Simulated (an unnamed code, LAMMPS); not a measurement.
# A ladder of settings on ionic liquid triethylsulfonium methanesulfonate with Li salt at 450 K (189 atoms)

Aim: see how far forces, energy, pressure and gap of ionic liquid triethylsulfonium methanesulfonate with Li salt at 450 K (189 atoms) move when the settings change, and what each change costs. A setting counts as converged where the r.m.s. difference of forces stays under 1 % of the r.m.s. force.

Calculated with the unnamed code; Kohn-Sham DFT, PBE+D3(BJ), PAW (set soft_2), plane waves.

### Step 1. The structure

The cell holds 189 atoms: 43 C, 13 S, 111 H, 21 O and 1 Li. Its edges and angles: a = 12.427 Å, b = 12.427 Å, c = 12.427 Å, α = 90.0°, β = 90.0°, γ = 90.0°. 6 triethylsulfonium, 7 methanesulfonate, 1 Li+ placed at random, at 1.2 g/cm³; overlaps pushed apart, then 10 ps at 700 K with Joung-Cheatham ions (J. Phys. Chem. B 112, 9020 (2008)); MMFF94 bonds, angles, torsions, charges and radii (Halgren, J. Comput. Chem. 17, 490 (1996)) in harmonic and 12-6 forms; charges of ions scaled by 0.8. Snapshot after 30 ps at 450 K and fixed volume.

Limits known from the start: The network of contacts between molecules at the start is that of the classical potential that made the cell, and needn't be the one that DFT or experiment would give. The density was typed from a rule of thumb and may lie off the real one at this temperature. Only the Γ point is sampled in the main run, in a cell whose shortest periodic width is 12 Å.

### Step 2. Making the structure

A classical potential makes the cell.

This step: classical MD, Joung-Cheatham ions (J. Phys. Chem. B 112, 9020 (2008)); MMFF94 bonds, angles, torsions, charges and radii (Halgren, J. Comput. Chem. 17, 490 (1996)) in harmonic and 12-6 forms; charges of ions scaled by 0.8 (LAMMPS 22 Jul 2025 - Update 4).

Contents of in.lmp:

```
# ionic liquid triethylsulfonium methanesulfonate with Li salt
units real
atom_style full
boundary p p p
bond_style harmonic
angle_style harmonic
dihedral_style opls
improper_style harmonic
special_bonds lj 0 0 0.5 coul 0 0 0.75
read_data data.lmp
neigh_modify delay 0 every 1 check yes one 4000
comm_modify cutoff 12.0
timestep 0.5
thermo_style custom step time temp pe press density
thermo_modify norm yes
# push overlapping molecules apart
pair_style soft 2.6
pair_coeff * * 0.0
variable a equal ramp(1,60)
fix ad all adapt 1 pair soft a * * v_a
velocity all create 700 887972 mom yes dist gaussian
fix lim all nve/limit 0.03
fix lan all langevin 700 700 50 887973 zero yes
thermo 1000
run 3000 post no
unfix ad
pair_style lj/cut/coul/long 9.0
pair_modify mix arithmetic tail yes
pair_coeff 1 1 0.0678 3.3680   # C
pair_coeff 2 2 0.2681 3.6400   # S
pair_coeff 3 3 0.0216 2.5400   # H
pair_coeff 4 4 0.2681 3.4180   # S
pair_coeff 5 5 0.0763 3.0960   # O
pair_coeff 6 6 0.3367 1.4094   # Li
# [... 18 lines left out ...]
compute msd all msd com yes
thermo 7500
fix md all nvt temp 450 450 100
run 30000 post no
print "== T450: mean square displacement over the hold $(c_msd[4]:%.2f) A^2"
unfix md
uncompute msd
write_dump all custom T450.dump id type xs ys zs modify sort id
```

Run with:

```bash
$ lmp -in in.lmp -log none -nocite
```

Numbers of over 12 decimals in the logs are rounded to 6 here.

What it wrote:

```text
LAMMPS (22 Jul 2025 - Update 4)
Reading data file ...
  orthogonal box = (0 0 0) to (12.42715 12.42715 12.42715)
  189 atoms
  orthogonal box = (0 0 0) to (12.42715 12.42715 12.42715)
  175 bonds
  318 angles
  333 dihedrals
   Step          Time           Temp          PotEng         Press         Density
         0   0              700            0.60631045     4287.8231      1.2009991
      1000   500            632.90798      2.5770846      38351.646      1.2009991
      2000   1000           527.00188      2.5039585      42312.163      1.2009991
      3000   1500           556.01457      2.6471684      40704.03       1.2009991
WARNING: Bond/angle/dihedral extent > half of periodic box length
PPPM initialization ...
WARNING: System is not charge neutral, net charge = 4e-05
  G vector (1/distance) = 0.30371825
  grid = 8 8 8
  estimated relative force accuracy = 1.8102064e-05
[... 28 lines left out ...]
WARNING: Bond/angle/dihedral extent > half of periodic box length
   Step          Time           Temp          PotEng         Press         Density
[... 4 lines left out ...]
WARNING: Bond/angle/dihedral extent > half of periodic box length
WARNING: Bond/angle/dihedral extent > half of periodic box length
   Step          Time           Temp          PotEng         Press         Density
[... 2 lines left out ...]
     30000   29000          434.92399     -1.2457227      8873.3177      1.2009991
     37500   36500          430.23919     -1.2028279      15315.416      1.2009991
     45000   44000          404.45592     -1.1642248     -633.69651      1.2009991
     47000   46000          433.7267      -1.1166186     -3153.9465      1.2009991
WARNING: Bond/angle/dihedral extent > half of periodic box length
== T450: mean square displacement over the hold 13.23 A^2
```

The input also reads data.lmp (atoms, bonds and types; not printed here).

### Step 3. Plane-wave single point

This run is the reference for what follows, at a cutoff of 420 eV.

Contents of input.yaml:

```yaml
crystal:
  lattice:
    - [12.42715, 0.0, 0.0]
    - [0.0, 12.42715, 0.0]
    - [0.0, 0.0, 12.42715]
  atoms:
    - { symbol: C, position: [0.30473, 0.16858, 0.37372] }
    - { symbol: C, position: [0.20843, 0.09691, 0.3619] }
    - { symbol: S, position: [0.26202, 0.97588, 0.42273] }
    - { symbol: C, position: [0.13783, 0.88776, 0.41953] }
    - { symbol: C, position: [0.14077, 0.80458, 0.33246] }
    - { symbol: C, position: [0.234, 0.01897, 0.56173] }
    - { symbol: C, position: [0.26615, 0.9329, 0.648] }
    - { symbol: H, position: [0.28913, 0.23853, 0.3156] }
    - { symbol: H, position: [0.38242, 0.14366, 0.34751] }
    - { symbol: H, position: [0.31509, 0.21162, 0.45882] }
    - { symbol: H, position: [0.18434, 0.09423, 0.27909] }
    - { symbol: H, position: [0.1393, 0.12703, 0.40896] }
    - { symbol: H, position: [0.12989, 0.85512, 0.49594] }
    - { symbol: H, position: [0.0657, 0.94469, 0.40192] }
    - { symbol: H, position: [0.21134, 0.74514, 0.34461] }
    - { symbol: H, position: [0.06741, 0.7643, 0.32607] }
    - { symbol: H, position: [0.14508, 0.84173, 0.24971] }
    - { symbol: H, position: [0.1463, 0.03434, 0.57161] }
    - { symbol: H, position: [0.28484, 0.08806, 0.59078] }
    - { symbol: H, position: [0.18706, 0.90443, 0.67847] }
    - { symbol: H, position: [0.30971, 0.86472, 0.6101] }
    - { symbol: H, position: [0.31092, 0.96493, 0.71379] }
    - { symbol: C, position: [0.48341, 0.64132, 0.16869] }
    - { symbol: C, position: [0.56401, 0.6645, 0.25906] }
    - { symbol: S, position: [0.61112, 0.80983, 0.25833] }
    - { symbol: C, position: [0.72987, 0.77471, 0.34848] }
    - { symbol: C, position: [0.82594, 0.8437, 0.33851] }
    - { symbol: C, position: [0.53194, 0.84692, 0.37458] }
    - { symbol: C, position: [0.56449, 0.94974, 0.42257] }
    - { symbol: H, position: [0.50762, 0.67772, 0.08802] }
    - { symbol: H, position: [0.40425, 0.6765, 0.20182] }
    - { symbol: H, position: [0.47542, 0.55498, 0.15961] }
    [... 151 atom lines left out ...]
    - { symbol: O, position: [0.19851, 0.33114, 0.73697] }
    - { symbol: O, position: [0.14906, 0.13889, 0.74736] }
    - { symbol: H, position: [0.06431, 0.21965, 0.57838] }
    - { symbol: H, position: [0.94031, 0.22995, 0.67909] }
    - { symbol: H, position: [0.01951, 0.338, 0.61679] }
    - { symbol: Li, position: [0.03461, 0.2583, 0.00343] }
kpoints:
  mp_grid: { grid: [1, 1, 1] }
hamiltonian:
  xc: pbe
  dispersion: d3bj
scf:
  occupations: { method: fixed }
output:
  forces: true
  stress: true
  populations: true
  dos:
    method: { smearing: { sigma: 0.15 } }
    de: 0.1
    projected: { site_lists: { C: [C], H: [H], Li: [Li], O: [O], S: [S] } }
  eigenvalues: true
  write_density: true
  write_potential: true
  volumetric_format: npy
```

Run with:

```bash
$ dft run input.yaml --threads 8 --pin off --max-ram 15872MiB --backend cpu --events-out ev --progress --plain --runs-dir out
```

What it wrote:

```text
Engine: dft, x86_64-unknown-linux-gnu
Pseudopotentials: kind: paw
Pseudopotential: C, paw, valence charge 4, recommended cutoff 420 eV (normal), C.paw
Pseudopotential: S, paw, valence charge 6, recommended cutoff 420 eV (normal), S.paw
Pseudopotential: H, paw, valence charge 1, recommended cutoff 420 eV (normal), H.paw
Pseudopotential: O, paw, valence charge 6, recommended cutoff 420 eV (normal), O.paw
Pseudopotential: Li, paw, valence charge 3, recommended cutoff 420 eV (normal), Li.paw
[... 5 lines on functional and potentials left out ...]
Crystal: 189 atoms, lattice volume = 1919.175 Å³
Basis set: ecut = 420 eV, 37529 PW (Γ), exchange–correlation on 180×180×180 points (8 copies of the dense FFT grid, shifted against one another)
Bands: 434, of which v1, the nominal top of the filled ones, is band 245 counted from 1 (244 counted from 0)
Symmetry: 1 space group operations
Space group: P1 (ITA 1), of the structure as read, at distance tolerance 1.2e-4 Å
k-points: 1
[... 11 lines on functional and potentials left out ...]
Initial density: superposition of atomic densities (neutral atoms: chi_scale 0, normalization atom), corrected by the library's trained network
Initial wavefunctions: pseudopotential atomic-orbital guess
Functional: x = pbe(κ = 0.804, μ = 0.219515), c = pbe(β = 0.066725)
SCF iter   1: F=—  HF=-36410.730132 eV  |F-HF|=—  |Δ(HF+E_count)|=         —  Δρ=5.87e-3  dr2=2.08e0  ethr=1.77e-3  ⟨swp⟩=4.0  Hψ=1622  notcnv=0  defer=183
preconditioner: auto → Resta (q_TF=auto, 2.173 Å⁻¹)  ε∞=2.5  [insulator: Δε(μ)=2.956 eV  Ē_g=15.038 eV  n_scr=340 (ndim 8)  ℏωp=18.5 eV  f_vac=0.187  ε∞_Penn≈2.5]
SCF iter   2: F=—  HF=-36410.065626 eV  |F-HF|=—  |Δ(HF+E_count)|=   6.65e-1  Δρ=3.09e-3  dr2=5.19e-1  ethr=4.24e-4  ⟨swp⟩=2.0  Hψ=506  notcnv=0  defer=184
SCF iter   3: F=—  HF=-36409.906439 eV  |F-HF|=—  |Δ(HF+E_count)|=   1.59e-1  Δρ=1.91e-3  dr2=1.18e-1  ethr=1.06e-4  ⟨swp⟩=2.0  Hψ=424  notcnv=0  defer=187
SCF iter   4: F=—  HF=-36409.870340 eV  |F-HF|=—  |Δ(HF+E_count)|=   3.61e-2  Δρ=9.32e-4  dr2=1.91e-2  ethr=2.41e-5  ⟨swp⟩=2.0  Hψ=740  notcnv=0  defer=186
SCF iter   5: F=—  HF=-36409.866592 eV  |F-HF|=—  |Δ(HF+E_count)|=   3.75e-3  Δρ=3.71e-4  dr2=2.60e-3  ethr=3.90e-6  ⟨swp⟩=2.0  Hψ=498  notcnv=0  defer=187
SCF iter   6: F=—  HF=-36409.866548 eV  |F-HF|=—  |Δ(HF+E_count)|=   4.43e-5  Δρ=1.83e-4  dr2=5.68e-4  ethr=5.30e-7  ⟨swp⟩=2.0  Hψ=496  notcnv=0  defer=183
SCF iter   7: F=—  HF=-36409.866546 eV  |F-HF|=—  |Δ(HF+E_count)|=   1.83e-6  Δρ=5.07e-5  dr2=4.96e-5  ethr=1.16e-7  ⟨swp⟩=2.0  Hψ=496  notcnv=0  defer=182
SCF iter   8: F=—  HF=-36409.869360 eV  |F-HF|=—  |Δ(HF+E_count)|=   2.81e-3  Δρ=1.70e-5  dr2=5.59e-6  ethr=1.01e-8  ⟨swp⟩=2.0  Hψ=497  notcnv=0  defer=182
SCF iter   9: F=—  HF=-36409.869364 eV  |F-HF|=—  |Δ(HF+E_count)|=   4.24e-6  Δρ=9.60e-6  dr2=1.54e-6  ethr=1.14e-9  ⟨swp⟩=2.0  Hψ=496  notcnv=0  defer=182
SCF iter  10: F=—  HF=-36409.869364 eV  |F-HF|=—  |Δ(HF+E_count)|=   5.93e-8  Δρ=3.07e-6  dr2=1.63e-7  ethr=3.15e-10  ⟨swp⟩=2.0  Hψ=496  notcnv=0  defer=182
SCF iter  11: F=-36409.869364 eV  HF=-36409.869364 eV  |F-HF|=1.18e-8  |Δ(HF+E_count)|=   6.94e-8  Δρ=9.24e-7  dr2=1.71e-8  ethr=2.04e-11  ⟨swp⟩=22.0  Hψ=4287  notcnv=0
SCF 1 converged in 11 iterations: F = -36409.869364 eV  dr2 = 1.71e-8
  greatest PAW one-centre occupation: 1.000 electrons in one spin orbital (limit 2), on the Li atom at site 188 (counted from 0), in its partial waves of l = 0
WARN: The input density's exchange-correlation potential varies sharply where the density is thin. Do not read a vacuum level from v_tot or v_xc, or from such a field of the output density. On a cell that repeats whose density bears no net charge and no dipole along the vacuum's axis use v_es (v_loc + v_h of the components); [...]
SCF converged after 11 iterations
Free energy (F): -36409.869364 eV
Harris-Foulkes:  -36409.869364 eV  (|F-HF|=1.18e-8)
Internal energy: -36409.869364 eV  (E = F + TS)
E sigma→0 (E₀):  -36409.869364 eV
Fermi energy:    1.094949 eV
--- Per-component energies (eV) ---
  E_band       = -3482.274836
  E_kinetic    = 10686.115564
  E_local      = -32088.723262  (includes V_loc(G=0)·N_el)
  E_nonlocal   = 2691.945855
  E_hartree    = 11727.331897
  E_xc         = -5913.668424
  E_vxc        = -7007.472260  (∫ρ·V_xc dr)
  E_paw        = -15494.884431  (= ΣΔE_a)
  E_vpaw       = -1218.704759  (= ΣTr[D̂ρ^β])
  E_aug_tail   = -0.099585  (compensation charges beyond the density's cutoff)
  E_ewald      = -8006.536523
  E_disp       = -11.350453  (pairwise vdW)
  E_smearing   = -0.000000  (= −TS)
  E_closure    = -0.000000  (closes the sum)
  Σ components = -36409.869364   (vs F -36409.869364, Δ=0.00e0)
--- Forces (eV/Å), atoms counted from 1 ---
  atom   1  C     -0.65272820     4.78145247     0.90335871
  atom   2  C      0.89881100     0.46206629     0.98119371
  atom   3  S     -2.72013215    -0.47830270     0.84622554
  atom   4  C     -1.06267646     1.64639877    -2.71800077
  atom   5  C      3.00495596     0.20065691    -1.24809539
  atom   6  C      1.21869995     0.27467329     2.11318283
  atom   7  C     -1.52699095    -1.05127941    -1.73346583
  atom   8  H      0.20977428    -0.71824055     0.76976804
  atom   9  H      0.79257976    -1.02696104    -0.28594008
  atom  10  H     -0.34933610    -1.30048248    -1.85983307
  atom  11  H     -0.03930710    -0.86025571    -0.89352843
  atom  12  H      0.19842965    -0.34945660     0.04958494
  atom  13  H     -0.03224597    -0.83104128     2.00915491
  atom  14  H      1.48168995    -0.69348655     0.71584609
[...]
atom 188  H     -0.38496740     2.15087461    -0.15576573
  atom 189  Li     0.46797173     0.12058414    -0.00552716
  max |Σ_I F_I| component: 1.16e-4 eV/Å
--- Stress (GPa, compression-positive) ---
        2.555936       0.628487      -0.136056
        0.628486       1.856316       0.860305
       -0.136054       0.860305       2.470479
  P = ⅓ Tr σ = 2.2942 GPa (22.942 kbar)
--- Band table (eV) ---
  k-point 0: bands = ["-41.7161", "-21.9057", "-21.8520", "-21.8078", [... 418 levels ...], "11.2882", "11.3183", "11.3510", "11.3668", "11.4083", "11.4282", "11.4578", "11.5056", "11.5481", "11.6167", "11.6246", "11.6504"]
--- Löwdin populations: 189 sites ---
  site symbol       q [e]
     0      C      4.4547
     1      C      4.3394
     2      S      5.2723
[...]
188     Li      2.2572
  spilling = 0.017299 (of n_electrons = 490.000000)
```

It took 12 s on 8 threads of Intel Xeon Platinum 8488C (Sapphire Rapids), shared host; peak memory 2.8 GiB.

In the SCF lines HF is the Harris–Foulkes energy and dr2 the Hartree energy of the density residual, in eV; the loop may stop once dr2 is under the threshold and the program's other checks hold. Hψ counts applications of the Hamiltonian.

The program notes that the exchange-correlation potential is rough where the density is thin.

Read from the output:

```yaml
free_energy: -36409.8694 eV
free_energy_per_atom: -192.6448 eV/atom
scf_cycles: 11
pressure: 2.294 GPa
r_m_s_force_component: 1.219 eV/Å
longest_force: 6.964 eV/Å
fermi_energy: 1.095 eV
spacing_of_highest_filled_and_lowest_empty_level: 1.383 eV
spilling_of_the_projection: 0.0173
```

The r.m.s. force component of 1.2 eV/Å and the pressure of 2.3 GPa set the scale for the differences below.

### Step 4. K-mesh 2×2×2

Large cells are often run on few k-points; this run checks whether the reference had enough.

input.yaml, the sections that differ from step 3:

```yaml
kpoints:
  mp_grid: { grid: [2, 2, 2] }
output:
  forces: true
  stress: true
  populations: intrinsic
  dos:
    method: { smearing: { sigma: 0.1 } }
    de: 0.1
    projected: { site_lists: { C: [C], H: [H], Li: [Li], O: [O], S: [S] } }
  eigenvalues: true
# crystal, hamiltonian, scf: as in step 3
```

What it wrote:

```text
[...]
Crystal: 189 atoms, lattice volume = 1919.175 Å³
Basis set: ecut = 420 eV, 37529 PW (Γ), exchange–correlation on 180×180×180 points (8 copies of the dense FFT grid, shifted against one another)
Bands: 434, of which v1, the nominal top of the filled ones, is band 245 counted from 1 (244 counted from 0)
Symmetry: 1 space group operations
[...]
k-points: 8
[...]
SCF iter   1: F=—  HF=-36410.730096 eV  |F-HF|=—  |Δ(HF+E_count)|=         —  Δρ=5.87e-3  dr2=2.08e0  ethr=1.77e-3  ⟨swp⟩=4.0  Hψ=12980  notcnv=0  defer=1464
[...]
SCF iter  10: F=—  HF=-36409.867013 eV  |F-HF|=—  |Δ(HF+E_count)|=   6.68e-8  Δρ=3.10e-6  dr2=1.66e-7  ethr=3.14e-10  ⟨swp⟩=2.0  Hψ=4150  notcnv=0  defer=1456
SCF iter  11: F=-36409.867013 eV  HF=-36409.867013 eV  |F-HF|=1.18e-8  |Δ(HF+E_count)|=   6.62e-8  Δρ=9.25e-7  dr2=1.73e-8  ethr=2.04e-11  ⟨swp⟩=17.8  Hψ=25521  notcnv=0
SCF 1 converged in 11 iterations: F = -36409.867013 eV  dr2 = 1.73e-8
[...]
SCF converged after 11 iterations
Free energy (F): -36409.867013 eV
[...]
Internal energy: -36409.867013 eV  (E = F + TS)
E sigma→0 (E₀):  -36409.867013 eV
Fermi energy:    1.096484 eV
[...]
Σ components = -36409.867013   (vs F -36409.867013, Δ=0.00e0)
--- Forces (eV/Å), atoms counted from 1 ---
  atom   1  C     -0.65278614     4.78068437     0.90375705
  atom   2  C      0.89835576     0.46359457     0.97857219
  atom   3  S     -2.72047635    -0.48269768     0.84525768
  atom   4  C     -1.06242813     1.64593542    -2.71823902
[...]
atom 189  Li     0.46762856     0.12037515    -0.00500740
  max |Σ_I F_I| component: 1.08e-4 eV/Å
--- Stress (GPa, compression-positive) ---
        2.547663       0.629430      -0.135923
        0.629429       1.855925       0.860350
       -0.135922       0.860350       2.468212
  P = ⅓ Tr σ = 2.2906 GPa (22.906 kbar)
--- Band table (eV; the first three rows and the last of 8) ---
[...]
--- intrinsic populations: 189 sites ---
  site symbol       q [e]
     0      C      4.5154
     1      C      4.4138
     2      S      5.3129
[...]
188     Li      2.2581
  spilling = -0.000000 (of n_electrons = 490.000000)
```

Elapsed: 1.8 min, on 8 threads; peak memory 13 GiB.

The program notes that it cut back its work space to fit the memory limit.

Forces differ from the reference by 1.8 meV/Å r.m.s., 0.15 % of their size, well within a tolerance of 1 %; the gap by -0.011 eV. It took 1.8 min and 11 cycles; the reference's time can't be set against it, since the two runs asked for unlike analyses.

(Part 1 of 3 ends here.)

[Logs are printed without paths, hosts, clocks, repeated set-up lines and the standing remarks that a program may print on its own settings, such as how far it seeks lower states.]

[Hosts, paths, dates, database ids (printed as entryN), source tags and the programs' standing remarks are cut or masked in the printed files.]

[The MMFF94 radii named for the starting cell were scaled by 0.96; in molecules described by MMFF94, hydrogen bound to N, O or S took a small fixed 12-6 site in their place.]
